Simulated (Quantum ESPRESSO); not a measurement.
# Monolayer Al2O3: surface electronic structure, part 8 of 8

Wanted: the bands by layer, the work function or ionisation potential, and valence spectra of monolayer Al2O3.

Quantum ESPRESSO 7.5; DFT, PBEsol, plane waves, ultrasoft GBRV pseudopotentials, scalar-relativistic (the session's first sound run).

So far. Step 2 (The crystal that the slab is cut from): At this level the gap is 4.77 eV on the k-mesh of the self-consistent run, which can miss the band edges. Step 7 (With LDA: self-consistent run): The value for the gap on the k-mesh stays at 4.83 eV, as in step 4 (changed since: LDA ultrasoft GBRV and potentials gbrv-LDA-1.5).

### Step 11. Constant-energy maps

The bands are solved at chosen points on the fixed potential, and their plane-wave coefficients give each state's share by layer.

bands.in reads:

```
&control
  calculation = 'bands'
  prefix = 'pes'
  outdir = './tmp'
  pseudo_dir = './pp'
  verbosity = 'high'
/
&system
  ibrav = 0
  nat = 5
  ntyp = 2
  ecutwfc = 40.0
  ecutrho = 200.0
  occupations = 'smearing'
  nbnd = 20
  smearing = 'fd'
  degauss = 0.00147
/
&electrons
  conv_thr = 5e-09
  mixing_beta = 0.3
  electron_maxstep = 120
  mixing_mode = 'local-TF'
  diago_full_acc = .true.
/
ATOMIC_SPECIES
O 15.9990 o_pbesol_v1.2.uspp.F.UPF
Al 26.9815 al_pbesol_v1.uspp.F.UPF
CELL_PARAMETERS angstrom
 2.884324830 0.000000000 0.000000000
 -1.442162410 2.497897410 0.000000000
 0.000000000 0.000000000 19.151435160
ATOMIC_POSITIONS crystal
O 0.333333330 0.666666670 0.607345220
Al 0.000000000 0.000000000 0.572262300
O 0.666666670 0.333333330 0.500000000
Al 0.000000000 0.000000000 0.427737700
O 0.333333330 0.666666670 0.392654780
K_POINTS crystal
81
 0.28387490 -0.26211970 0.00000000 1
 0.37339050 -0.30687750 0.00000000 1
 0.46290620 -0.35163530 0.00000000 1
 -0.44757820 -0.39639310 0.00000000 1
 -0.35806260 -0.44115100 0.00000000 1
 -0.26854690 -0.48590880 0.00000000 1
 ! [... 73 more points ...]
 -0.08951560 0.04475780 0.00000000 1
 0.00000000 0.00000000 0.00000000 1
```

Started as:

```console
OMP_NUM_THREADS=1 mpirun -n 8 pw.x -nk 8 -in bands.in > bands.out
```

Log:

```text
[banner, memory and clock lines left out]
Program PWSCF v.7.5 starts

          URL

     Atomic positions and unit cell read from directory:
     ./tmp/pes.save/

     Message from routine setup:
     using ibrav=0 with symmetry is DISCOURAGED, use correct ibrav instead

     G-vector sticks info

     bravais-lattice index     =            0
     lattice parameter (alat)  =       5.4506  a.u.
     unit-cell volume          =     931.1437 (a.u.)^3
     number of atoms/cell      =            5
     number of atomic types    =            2
     number of electrons       =        24.00
     number of Kohn-Sham states=           20
     kinetic-energy cutoff     =      40.0000  Ry
     charge density cutoff     =     200.0000  Ry
     Exchange-correlation= SLA  PW   PSX  PSC
                           (   1   4  10   8   0   0   0)

     celldm(1)=   5.450584  celldm(2)=   0.000000  celldm(3)=   0.000000
     celldm(4)=   0.000000  celldm(5)=   0.000000  celldm(6)=   0.000000

     crystal axes: (cart. coord. in units of alat)
               a(1) = (   1.000000   0.000000   0.000000 )
               a(2) = (  -0.500000   0.866025   0.000000 )
               a(3) = (   0.000000   0.000000   6.639833 )

     reciprocal axes: (cart. coord. in units 2 pi/alat)
               b(1) = (  1.000000  0.577351 -0.000000 )
               b(2) = (  0.000000  1.154701  0.000000 )
               b(3) = (  0.000000 -0.000000  0.150606 )

     PseudoPot. # 1 for O  read from file:
     ./pp/o_pbesol_v1.2.uspp.F.UPF
     Pseudo is Ultrasoft + core correction, Zval =  6.0
     Generated by new atomic code, or converted to UPF format
     Using radial grid of  737 points,  5 beta functions with:
                l(1) =   0
                l(2) =   0
                l(3) =   1
                l(4) =   1
                l(5) =   2
     Q(r) pseudized with  8 coefficients,  rinner =    0.900   0.900   0.900
                                                       0.900   0.900

     PseudoPot. # 2 for Al read from file:
     ./pp/al_pbesol_v1.uspp.F.UPF
     Pseudo is Ultrasoft + core correction, Zval =  3.0
     Generated by new atomic code, or converted to UPF format
     Using radial grid of  893 points,  3 beta functions with:
                l(1) =   0
                l(2) =   1
                l(3) =   2
     Q(r) pseudized with  8 coefficients,  rinner =    0.900   0.900   0.900
                                                       0.900   0.900

     atomic species   valence    mass     pseudopotential
     O                 6.00    15.99900     O ( 1.00)
     Al                3.00    26.98150     Al( 1.00)

     12 Sym. Ops. (no inversion) found

                                    s                        frac. trans.

      isym =  1     identity

 cryst.   s( 1) = (     1          0          0      )
                  (     0          1          0      )
                  (     0          0          1      )

 cart.    s( 1) = (  1.0000000 -0.0000000  0.0000000 )
                  (  0.0000000  1.0000000  0.0000000 )
                  (  0.0000000  0.0000000  1.0000000 )

      isym =  2     180 deg rotation - cart. axis [0,1,0]

 cryst.   s( 2) = (    -1          0          0      )
                  (     1          1          0      )
                  (     0          0         -1      )

 cart.    s( 2) = ( -1.0000000  0.0000000  0.0000000 )
                  (  0.0000000  1.0000000  0.0000000 )
                  (  0.0000000  0.0000000 -1.0000000 )

      isym =  3     120 deg rotation - cryst. axis [0,0,1]

 cryst.   s( 3) = (     0          1          0      )
                  (    -1         -1          0      )
                  (     0          0          1      )

 cart.    s( 3) = ( -0.5000000 -0.8660258  0.0000000 )
                  (  0.8660250 -0.5000000  0.0000000 )
                  (  0.0000000  0.0000000  1.0000000 )

      isym =  4     120 deg rotation - cryst. axis [0,0,-1]

 cryst.   s( 4) = (    -1         -1          0      )
                  (     1          0          0      )
                  (     0          0          1      )

 cart.    s( 4) = ( -0.5000000  0.8660258  0.0000000 )
                  ( -0.8660250 -0.5000000  0.0000000 )
                  (  0.0000000  0.0000000  1.0000000 )

      isym =  5     180 deg rotation - cryst. axis [1,-1,0]

 cryst.   s( 5) = (     0         -1          0      )
[...]
cart.    s( 5) = (  0.5000000 -0.8660258  0.0000000 )
[...]
isym =  6     180 deg rotation - cryst. axis [2,1,0]

 cryst.   s( 6) = (     1          1          0      )
[...]
cart.    s( 6) = (  0.5000000  0.8660258  0.0000000 )
[...]
isym =  7     inv. 180 deg rotation - cart. axis [0,0,1]

 cryst.   s( 7) = (     1          0          0      )
[...]
cart.    s( 7) = (  1.0000000 -0.0000000  0.0000000 )
[...]
isym =  8     inv. 180 deg rotation - cart. axis [1,0,0]

 cryst.   s( 8) = (    -1          0          0      )
[...]
cart.    s( 8) = ( -1.0000000  0.0000000  0.0000000 )
[...]
isym =  9     inv.  60 deg rotation - cryst. axis [0,0,1]

 cryst.   s( 9) = (    -1         -1          0      )
[...]
cart.    s( 9) = ( -0.5000000  0.8660258  0.0000000 )
[...]
isym = 10     inv.  60 deg rotation - cryst. axis [0,0,-1]

 cryst.   s(10) = (     0          1          0      )
[...]
cart.    s(10) = ( -0.5000000 -0.8660258  0.0000000 )
[...]
isym = 11     inv. 180 deg rotation - cryst. axis [0,1,0]

 cryst.   s(11) = (     1          1          0      )
                  (     0         -1          0      )
                  (     0          0          1      )

 cart.    s(11) = (  0.5000000  0.8660258  0.0000000 )
                  (  0.8660250 -0.5000000  0.0000000 )
                  (  0.0000000  0.0000000  1.0000000 )

      isym = 12     inv. 180 deg rotation - cryst. axis [1,1,0]

 cryst.   s(12) = (     0         -1          0      )
                  (    -1          0          0      )
                  (     0          0          1      )

 cart.    s(12) = (  0.5000000 -0.8660258  0.0000000 )
                  ( -0.8660250 -0.5000000  0.0000000 )
                  (  0.0000000  0.0000000  1.0000000 )

   Cartesian axes

     site n.     atom                  positions (alat units)
         1        O      tau(   1) = (  -0.0000000   0.5773500   4.0326708  )
         2        Al     tau(   2) = (   0.0000000   0.0000000   3.7997261  )
[...]
-20.9334 -20.2050 -19.5674  -8.7761  -8.6555  -7.3260  -6.2157  -5.9536
    -5.3711  -4.5663  -4.0646  -3.7749   4.2314   5.6841   6.0002   7.1472
     7.2175   7.8539   8.1897   9.0499

          k = 0.4629-0.1388 0.0000 (  3953 PWs)   bands (ev):

   -20.5342 -19.9960 -19.5942  -9.1476  -9.0420  -7.6727  -6.3601  -6.1636
    -5.4588  -4.9153  -4.0262  -3.8372   4.6241   5.7978   6.1555   7.5271
     8.0544   8.7039   8.9897   9.4504

          k =-0.4476-0.7161 0.0000 (  3963 PWs)   bands (ev):

   -20.2403 -19.8737 -19.6665  -9.3277  -9.0922  -7.7143  -6.8144  -6.4862
    -5.3057  -5.2256  -4.2418  -3.6655   5.0384   5.8769   6.3858   7.7645
     8.9896   9.3820   9.4889  10.2504

          k =-0.3581-0.7161 0.0000 (  3971 PWs)   bands (ev):

   -20.2010 -19.8536 -19.6640  -9.1965  -8.9436  -7.6696  -7.0366  -6.8093
    -5.6409  -5.1609  -4.2429  -3.5897   5.3956   6.0409   6.7726   8.0077
     8.8218   9.2712   9.5537  10.0770

          k =-0.2685-0.7161 0.0000 (  3980 PWs)   bands (ev):

   -20.3669 -19.9117 -19.5998  -8.9160  -8.8037  -7.8243  -6.8296  -6.7712
    -5.7239  -5.3347  -4.0705  -3.6174   5.4566   6.2651   7.1178   7.8160
     8.0454   9.0014   9.3991   9.5284

          k =-0.1790 0.4386 0.0000 (  3973 PWs)   bands (ev):

   -20.5582 -20.0010 -19.5726  -8.8649  -8.8469  -7.7139  -6.5161  -6.4707
    -5.5015  -5.3213  -3.9460  -3.7377   5.0455   6.2035   6.7563   7.4671
     7.7746   8.7969   8.7997   9.3566

          k =-0.0895 0.4386 0.0000 (  3963 PWs)   bands (ev):

   -20.6953 -20.0753 -19.5749  -8.9856  -8.9576  -7.5653  -6.1674  -6.1288
    -5.4664  -4.7432  -3.9356  -3.9219   4.4425   5.7484   6.0765   7.4257
     7.6521   8.4317   8.4731   9.3565

          k = 0.0000 0.4386 0.0000 (  3952 PWs)   bands (ev):

[...]
7.5737   8.3001   8.3707   9.3751

          k = 0.2839-0.0493 0.0000 (  3988 PWs)   bands (ev):

[...]
6.6723   7.1857   7.9193   8.6729

          k = 0.3734-0.0493 0.0000 (  3987 PWs)   bands (ev):

[...]
7.0876   7.6010   8.1466   8.9382

          k = 0.4629-0.0493 0.0000 (  3977 PWs)   bands (ev):

[...]
7.6474   8.6663   8.8095   9.3158

          k =-0.4476-0.6266 0.0000 (  3972 PWs)   bands (ev):

[...]
8.5641   9.1245   9.5764  10.0672

          k =-0.3581-0.6266 0.0000 (  3956 PWs)   bands (ev):

[...]
9.0690   9.4150   9.5208   9.6086

          k =-0.2685-0.6266 0.0000 (  3972 PWs)   bands (ev):

[...]
8.8479   9.2141   9.6345   9.8113

          k =-0.1790-0.6266 0.0000 (  3967 PWs)   bands (ev):

[...]
8.8028   9.2587   9.5300  10.1859

          k =-0.0895-0.6266 0.0000 (  3941 PWs)   bands (ev):

[...]
k = 0.0000 0.5281 0.0000 (  3924 PWs)   bands (ev):

[...]
k = 0.2839 0.0403 0.0000 (  3986 PWs)   bands (ev):

[...]
k = 0.3734 0.0403 0.0000 (  3985 PWs)   bands (ev):

[...]
k = 0.4629 0.0403 0.0000 (  3971 PWs)   bands (ev):

[...]
k =-0.4476-0.5371 0.0000 (  3980 PWs)   bands (ev):

[...]
k =-0.3581-0.5371 0.0000 (  3952 PWs)   bands (ev):

[...]
k =-0.2685-0.5371 0.0000 (  3968 PWs)   bands (ev):

[...]
k =-0.1790-0.5371 0.0000 (  3969 PWs)   bands (ev):

[...]
k =-0.0895-0.5371 0.0000 (  3943 PWs)   bands (ev):

[...]
k = 0.0000-0.5371 0.0000 (  3920 PWs)   bands (ev):

[...]
k = 0.2839 0.1298 0.0000 (  3999 PWs)   bands (ev):

[...]
k = 0.3734 0.1298 0.0000 (  3971 PWs)   bands (ev):

[...]
k = 0.4629 0.1298 0.0000 (  3957 PWs)   bands (ev):

[...]
k =-0.4476-0.4476 0.0000 (  3965 PWs)   bands (ev):

[...]
k =-0.3581-0.4476 0.0000 (  3973 PWs)   bands (ev):

[...]
k =-0.2685-0.4476 0.0000 (  3982 PWs)   bands (ev):

[...]
k = 0.0000-0.4476 0.0000 (  3942 PWs)   bands (ev):

[...]
k = 0.2839 0.2193 0.0000 (  3984 PWs)   bands (ev):

[...]
k = 0.3734 0.2193 0.0000 (  3964 PWs)   bands (ev):

[...]
k = 0.4629 0.2193 0.0000 (  3931 PWs)   bands (ev):

[...]
k = 0.0000-0.3581 0.0000 (  3978 PWs)   bands (ev):

[...]
k = 0.2839 0.3088 0.0000 (  3975 PWs)   bands (ev):

[...]
k = 0.3734 0.3088 0.0000 (  3953 PWs)   bands (ev):

[...]
k = 0.4629 0.3088 0.0000 (  3923 PWs)   bands (ev):

[...]
k = 0.0000-0.2685 0.0000 (  3995 PWs)   bands (ev):

[...]
k = 0.2839 0.3983 0.0000 (  3971 PWs)   bands (ev):

[...]
k = 0.3734 0.3983 0.0000 (  3961 PWs)   bands (ev):

[...]
k = 0.4629 0.3983 0.0000 (  3950 PWs)   bands (ev):

[...]
k =-0.1790-0.1790 0.0000 (  3992 PWs)   bands (ev):

[...]
k =-0.0895-0.1790 0.0000 (  4019 PWs)   bands (ev):

[...]
k = 0.0000-0.1790 0.0000 (  4023 PWs)   bands (ev):

[...]
k = 0.2839 0.4878 0.0000 (  3980 PWs)   bands (ev):

[...]
k = 0.3734 0.4878 0.0000 (  3965 PWs)   bands (ev):

[...]
k = 0.4629 0.4878 0.0000 (  3973 PWs)   bands (ev):

[...]
k =-0.4476-0.0895 0.0000 (  3964 PWs)   bands (ev):

[...]
k =-0.3581-0.0895 0.0000 (  3986 PWs)   bands (ev):

[...]
k =-0.2685-0.0895 0.0000 (  3990 PWs)   bands (ev):

[...]
k =-0.1790-0.0895 0.0000 (  4014 PWs)   bands (ev):

[...]
k =-0.0895-0.0895 0.0000 (  4035 PWs)   bands (ev):

[...]
k = 0.0000-0.0895 0.0000 (  4049 PWs)   bands (ev):

[...]
k = 0.2839 0.5774 0.0000 (  3954 PWs)   bands (ev):

[...]
k = 0.3734 0.5774 0.0000 (  3974 PWs)   bands (ev):

[...]
9.0208   9.2309   9.5738   9.6353

          k = 0.4629 0.5774 0.0000 (  3986 PWs)   bands (ev):

[...]
8.2868   9.0441   9.5389   9.8532

          k =-0.4476 0.0000 0.0000 (  3979 PWs)   bands (ev):

[...]
7.3995   8.3829   8.8509   9.0772

          k =-0.3581 0.0000 0.0000 (  3985 PWs)   bands (ev):

[...]
7.0156   7.5116   8.0081   8.7934

          k =-0.2685 0.0000 0.0000 (  3983 PWs)   bands (ev):

   -21.5516 -20.5968 -19.6492  -8.3217  -7.1748  -6.6280  -6.1491  -5.4243
    -5.1708  -4.4697  -4.2616  -3.4633   3.5203   5.1486   5.3689   6.0994
     6.5459   7.0915   7.9076   8.6657

          k =-0.1790-0.0000 0.0000 (  4033 PWs)   bands (ev):

   -21.8913 -20.8384 -19.7468  -8.3429  -6.3816  -5.7442  -5.6542  -5.1648
    -4.8917  -4.3987  -4.2015  -3.4480   2.5721   4.4884   4.7292   5.3556
     5.8636   6.4209   7.5464   8.6700

          k =-0.0895 0.0000 0.0000 (  4053 PWs)   bands (ev):

   -22.1095 -21.0005 -19.8238  -8.4386  -5.7604  -5.1078  -5.0223  -5.0223
    -4.7330  -4.2640  -4.0790  -3.5700   1.7379   4.0247   4.2557   4.8406
     5.3807   5.9453   7.1535   8.4425

          k = 0.0000 0.0000 0.0000 (  4045 PWs)   bands (ev):

   -22.1846 -21.0574 -19.8525  -8.4825  -5.5422  -4.9516  -4.9516  -4.6828
    -4.6828  -4.0575  -4.0575  -3.6986   1.3762   3.8500   4.0615   4.6586
     5.2082   5.7829   7.0106   8.3469

     XML data file, pseudopotentials, collected wavefunctions

                                        0.00s GPU  (     604 calls)
```

The job ended after 11 s (8 MPI ranks of Arm Neoverse V2, shared host).

A(k, E = -0.30 eV), top over kx and ky. Zero: valence-band maximum; centre [0, 0, 0]; axes [1, 0, 0], [0, 1, 0].

Ten even steps from '0' (0.14 eV⁻¹) to '9' (1.54 eV⁻¹):
```
16431282128213461
03810023032001830
03810023032001830
06431272027213460
31037874447873013
61001500000510016
54615100000151645
00263000100036200
00192001510029100
00263000100036200
54615100000151645
61001500000510016
31037874447873013
06431272027213460
03810023032001830
03810023032001830
16431282128213461
```
Columns: kx (Å⁻¹) from -1.56 to 1.56; rows upwards: ky (Å⁻¹) from -1.56 to 1.56.

A(k, E = -0.80 eV), top over kx and ky. Zero: valence-band maximum; centre [0, 0, 0]; axes [1, 0, 0], [0, 1, 0].

Ten even steps from '_' (0.10 eV⁻¹) to '@' (1.59 eV⁻¹):
```
%%..__****..____==____..****__..%%
++____++__--++++##++++--__++____++
++____++__::****%%****::__++____++
##..__****..____--____..****__..##
======**..____..@@..____..**======
__..####....::**++**::....####..__
__==**..==%%++++..++++%%==..**==__
**::==__..**::::--::::**..__==::**
____::____**====..====**____::____
**::==__..**::::--::::**..__==::**
__==**..==%%++++..++++%%==..**==__
__..####....::**++**::....####..__
======**..____..@@..____..**======
##..__****..____--____..****__..##
++____++__::****%%****::__++____++
++____++__--++++##++++--__++____++
%%..__****..____==____..****__..%%
```
Columns: kx (Å⁻¹) from -1.56 to 1.56; rows upwards: ky (Å⁻¹) from -1.56 to 1.56.

Levels are drawn here with a half width of 0.1 eV, so heights of A(k,E) don't compare between steps with other widths.

In the map at -0.30 eV the intensity peaks 0.97 Å⁻¹ from the map's centre (the map runs past the first zone), and 49 % of the points pass 30 % of that peak; the grid step of 0.20 Å⁻¹ is coarse against sharp contours.

### Step 12. What came out

```yaml
ionisation_potential: 8.43 eV
electron_affinity_kohn_sham: 3.61 eV
```

In words: The valence top of monolayer Al2O3 lies 8.43 eV below the vacuum and the lowest empty level 3.61 eV. The gap on the path is indirect, from a point between K and Γ to Γ. The structure comes from a computed Materials Project entry, not from a measurement. The in-plane lattice is the parent's, not this functional's own, and band edges are sensitive to such strain. The affinity uses the Kohn–Sham gap, which is too small, so the true affinity is lower and the true ionisation potential usually higher.

[Logs are printed without paths, hosts, clocks, repeated set-up lines and the standing remarks that a program may print on its own settings, such as how far it seeks lower states.]

[Hosts, paths, dates, database ids (printed as entryN), source tags and the programs' standing remarks are cut or masked in the printed files.]

[Maps of the electrostatic potential energy from the unnamed code leave out the sawtooth potential of an applied field or a dipole correction, so their vacuum need not be flat; work functions include it.]
